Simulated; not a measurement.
# CsYbCl3 (Pm-3m): a soft mode frozen in, part 2 of 2

Aim: this structure of CsYbCl3 (Pm-3m) is to be tested for unstable modes, and one is followed downhill.

DFT PBEsol+U, scalar-relativistic, plane waves, PAW.

So far. Step 5 (Energy along the mode, all amplitudes (two of the runs …): The lowest of the steps tried is at 0.32 Å, 1.02 meV/atom below the parent; the bottom of the well need not coincide with a step. Step 7 (The new phase in its own primitive cell): The largest force component left is 0.20 meV/Å and the pressure is -0.002 GPa, within the tolerances set. The cell now holds 30.93 Å³/atom. The relaxed cell has a, b, c = 7.566, 10.705, 7.638 Å (conventional setting).

## Step 8: Modes of the new phase (continued)

Without the LO-TO term. Patterns of degenerate modes are one choice out of their space. The modes at Γ (shares of kinetic energy by element, %):

| mode | frequency (cm⁻¹) | symmetry | Cs % | Yb % | Cl % |
| --- | --- | --- | --- | --- | --- |
| 1 | -4.5 | B2g | 4 | 0 | 96 |
| 2 | 0.0 | acoustic | 32 | 42 | 26 |
| 3 | 0.0 | acoustic | 32 | 42 | 26 |
| 4 | 0.0 | acoustic | 32 | 42 | 26 |
| 5 | 22.8 | B1g | 0 | 0 | 100 |
| 6 | 39.4 | B2g | 96 | 0 | 4 |
| 7 | 39.9 | B3g | 100 | 0 | 0 |
| 8 | 40.0 | Ag | 47 | 0 | 53 |
| 9 | 40.3 | B3u | 64 | 18 | 17 |
| 10 | 43.0 | B2u | 68 | 22 | 10 |
| 11 | 48.4 | B1u | 64 | 28 | 8 |
| 12 | 50.5 | Ag | 53 | 0 | 47 |
| 13 | 61.9 | B3u | 3 | 4 | 93 |
| 14 | 66.7 | Au | 0 | 3 | 97 |
| 15 | 76.1 | B1u | 0 | 6 | 94 |
| 16 | 77.5 | B3u | 0 | 26 | 74 |
| 17 | 78.3 | B2u | 0 | 31 | 69 |
| 18 | 84.4 | B1u | 3 | 27 | 70 |
| 19 | 105.9 | B2g | 0 | 0 | 100 |
| 20 | 109.1 | B3g | 0 | 0 | 100 |
| 21 | 109.3 | Au | 0 | 97 | 3 |
| 22 | 111.3 | B2u | 0 | 94 | 5 |
| 23 | 113.0 | B1u | 0 | 87 | 13 |
| 24 | 113.9 | Ag | 0 | 0 | 100 |
| 25 | 222.8 | B1g | 0 | 0 | 100 |
| 26 | 223.3 | B3g | 0 | 0 | 100 |
| 27 | 226.6 | B3u | 0 | 11 | 89 |
| 28 | 228.1 | B2u | 0 | 11 | 89 |
| 29 | 229.1 | B1u | 0 | 10 | 90 |
| 30 | 269.5 | B3g | 0 | 0 | 100 |

Displacements in mode 5 (22.8 cm⁻¹), the largest set to 1:
```
Cs1  0.00  0.00  0.00
Cs2  0.00  0.00  0.00
Yb3  0.00  0.00  0.00
Yb4  0.00  0.00  0.00
Cl5  0.00  0.00  0.00
Cl6  0.00  0.00  0.00
Cl7 -1.00  0.00 -0.99
Cl8  1.00  0.00  0.99
Cl9  1.00  0.00 -0.99
Cl10-1.00  0.00  0.99
```

Displacements in mode 26 (223.3 cm⁻¹), the largest set to 1:
```
Cs1  0.00  0.00  0.00
Cs2  0.00  0.00  0.00
Yb3  0.00  0.00  0.00
Yb4  0.00  0.00  0.00
Cl5  0.00 -1.00  0.00
Cl6  0.00  1.00  0.00
Cl7  0.36  0.00 -0.35
Cl8 -0.36  0.00  0.35
Cl9  0.36  0.00  0.35
Cl10-0.36  0.00 -0.35
```

Optical modes at the zone centre, without and with the macroscopic field of the longitudinal modes; each column is sorted by frequency, so a row need not hold one and the same mode. Modes with and without the field, by row:

| rank among optical modes | no field (cm⁻¹) | q along (1, 0, 0) (cm⁻¹) | q along (0, 1, 0) (cm⁻¹) | q along (0, 0, 1) (cm⁻¹) |
| --- | --- | --- | --- | --- |
| 1 | -4.5 | -4.5 | -4.5 | -4.5 |
| 2 | 22.8 | 22.8 | 22.8 | 22.8 |
| 3 | 39.4 | 39.4 | 39.4 | 39.4 |
| 4 | 39.9 | 39.9 | 39.9 | 39.9 |
| 5 | 40 | 40 | 40 | 40 |
| 6 | 40.3 | 43 | 40.3 | 40.3 |
| 7 | 43 | 47.7 | 48.4 | 43 |
| 8 | 48.4 | 48.4 | 48.6 | 50.5 |
| 9 | 50.5 | 50.5 | 50.5 | 51.3 |
| 10 | 61.9 | 61.9 | 61.9 | 61.9 |
| 11 | 66.7 | 66.7 | 66.7 | 66.7 |
| 12 | 76.1 | 76.1 | 76.1 | 76.8 |
| 13 | 77.5 | 78.3 | 77.5 | 77.5 |
| 14 | 78.3 | 84.4 | 84.4 | 78.3 |
| 15 | 84.4 | 105.9 | 103.7 | 105.9 |
| 16 | 105.9 | 109.1 | 105.9 | 106.2 |
| 17 | 109.1 | 109.3 | 109.1 | 109.1 |
| 18 | 109.3 | 111.3 | 109.3 | 109.3 |
| 19 | 111.3 | 111.7 | 113 | 111.3 |
| 20 | 113 | 113 | 113.9 | 113.9 |
| 21 | 113.9 | 113.9 | 120.4 | 125.9 |
| 22 | 222.8 | 222.8 | 222.8 | 222.8 |
| 23 | 223.3 | 223.3 | 223.3 | 223.3 |
| 24 | 226.6 | 228.1 | 226.6 | 226.6 |
| 25 | 228.1 | 229.1 | 229.1 | 228.1 |
| 26 | 229.1 | 255.9 | 257.2 | 258.2 |
| 27 | 269.5 | 269.5 | 269.5 | 269.5 |

Born charge (rows field, columns displacement) (e), principal values of the symmetric part by kind of site:

| atom | atoms with these values | low | middle | high | mean |
| --- | --- | --- | --- | --- | --- |
| Cs1 | 2 | 1.32 | 1.34 | 1.36 | 1.34 |
| Yb3 | 2 | 2.43 | 2.45 | 2.48 | 2.45 |
| Cl5 | 6 | -1.95 | -0.94 | -0.90 | -1.26 |

In full for Cs1:

```
1.34 0.00 0.00
0.00 1.32 0.00
0.00 0.00 1.36
```

High-frequency dielectric tensor:

```
3.01 0.00 0.00
0.00 3.01 0.00
0.00 0.00 3.03
```

Transverse modes; imaginary modes are left out. Lines of the infrared spectrum (strongest = 100):

| position (cm⁻¹) | lines merged | relative intensity |
| --- | --- | --- |
| 23 | 1 | 0.0 |
| 39 | 1 | 0.0 |
| 40 | 3 | 15 |
| 43 | 1 | 12 |
| 48 | 1 | 6.3 |
| 50 | 1 | 0.0 |
| 62 | 1 | 0.1 |
| 67 | 1 | 0.0 |
| 76 | 1 | 5.5 |
| 78 | 2 | 100 |
| 84 | 1 | 51 |
| 106 | 1 | 0.0 |
| 109 | 2 | 0.0 |
| 111 | 1 | 5.0 |
| 113 | 1 | 7.5 |
| 114 | 1 | 0.0 |
| 223 | 2 | 0.0 |
| 227 | 1 | 84 |
| 228 | 1 | 83 |
| 229 | 1 | 83 |
| 270 | 1 | 0.0 |

Before it was imposed, the acoustic sum rule was missed by 1.8e-4 eV/Å² and the charge sum rule by 9.9e-5 e. Small misses are needed for a sound result but don't prove that mesh and cutoff are converged. The lowest optical mode is slightly imaginary, 4.5i cm⁻¹, too near zero to call.

## Step 9: The phases reached

The phases reached along the modes that were followed are set side by side.

Energies are those of the first relaxation, on the mesh of the frozen mode; space group, volume and gap are those of the last relaxation. Phases, by row:

| mode frozen in | space group | energy from parent (meV/atom) | volume (Å³/atom) | gap on mesh (eV) | lowest zone-centre optical mode (cm⁻¹) | largest shift (Å) |
| --- | --- | --- | --- | --- | --- | --- |
| parent | Pm-3m | 0 | 31.06 | 3.075 | – | – |
| q = (-0.5, -0.5, -0.5), 30i cm⁻¹ | I4/mcm | -1.59 | 30.88 | 3.145 | 20.6 | 0.374 |
| q = (-0.5, -0.5, -0.5), 30i cm⁻¹ | R-3c | -1.17 | 30.94 | 3.117 | -10.7 | 0.26 |
| q = (-0.5, -0.5, -0.5), 30i cm⁻¹ | Imma | -1.29 | 30.93 | 3.125 | -4.5 | 0.33 |

## Step 10: Results

* unstable mode of the parent: q = (-0.5, -0.5, -0.5), 30i cm⁻¹
* depth at the lowest point sampled: 1.02 meV/atom
* largest atomic shift at that point: 0.32 Å
* space group reached (within 0.01 Å): Imma
* energy gained over the parent (first relaxation, on the mesh of the frozen mode): 1.29 meV/atom
* volume per atom, phase reached: 30.9 Å³
* gap on the k-mesh, phase reached: 3.13 eV
* lowest optical zone-centre mode, phase reached: -4.5 cm⁻¹
* highest optical mode at the zone centre (no LO-TO term), phase reached: 269 cm⁻¹

Along this mode the structure falls into Imma, 1.29 meV/atom below the parent. At the parent's cell the well is 1.018 meV/atom deep on the steps tried, with its lowest point at a shift of 0.32 Å. Relaxing atoms and cell changes the gain by +0.27 meV/atom against the lowest step (energies at zero smearing). The lowest mode at the zone centre of the new cell, 4.5i cm⁻¹, is too near zero to call. Of the 3 patterns followed to their end from this parent, this one ends 0.299 meV/atom above the lowest, I4/mcm. Another end point lies within 1 meV/atom; how such a difference moves with mesh and cutoff was not tested. Each path keeps the symmetry of its pattern, so a lower phase may lie along a pattern not tried. An optical mode within 15 cm⁻¹ of zero is at the mercy of small errors in the force constants, and even its sign is uncertain. Spin-orbit coupling is left out, which can matter for the heavy elements here.

Cost of the run (DFPT phonons, PBEsol+U, CsYbCl3, 10 atoms, k-mesh 4×4×4, cutoff 420 eV): 3.2 min of wall time on 8 threads of Intel Xeon Platinum 8559C (Emerald Rapids), shared host.

[Logs are printed without paths, hosts, clocks, repeated set-up lines and the standing remarks that a program may print on its own settings, such as how far it seeks lower states.]

[Hosts, paths, dates, database ids (printed as entryN), source tags and the programs' standing remarks are cut or masked in the printed files.]
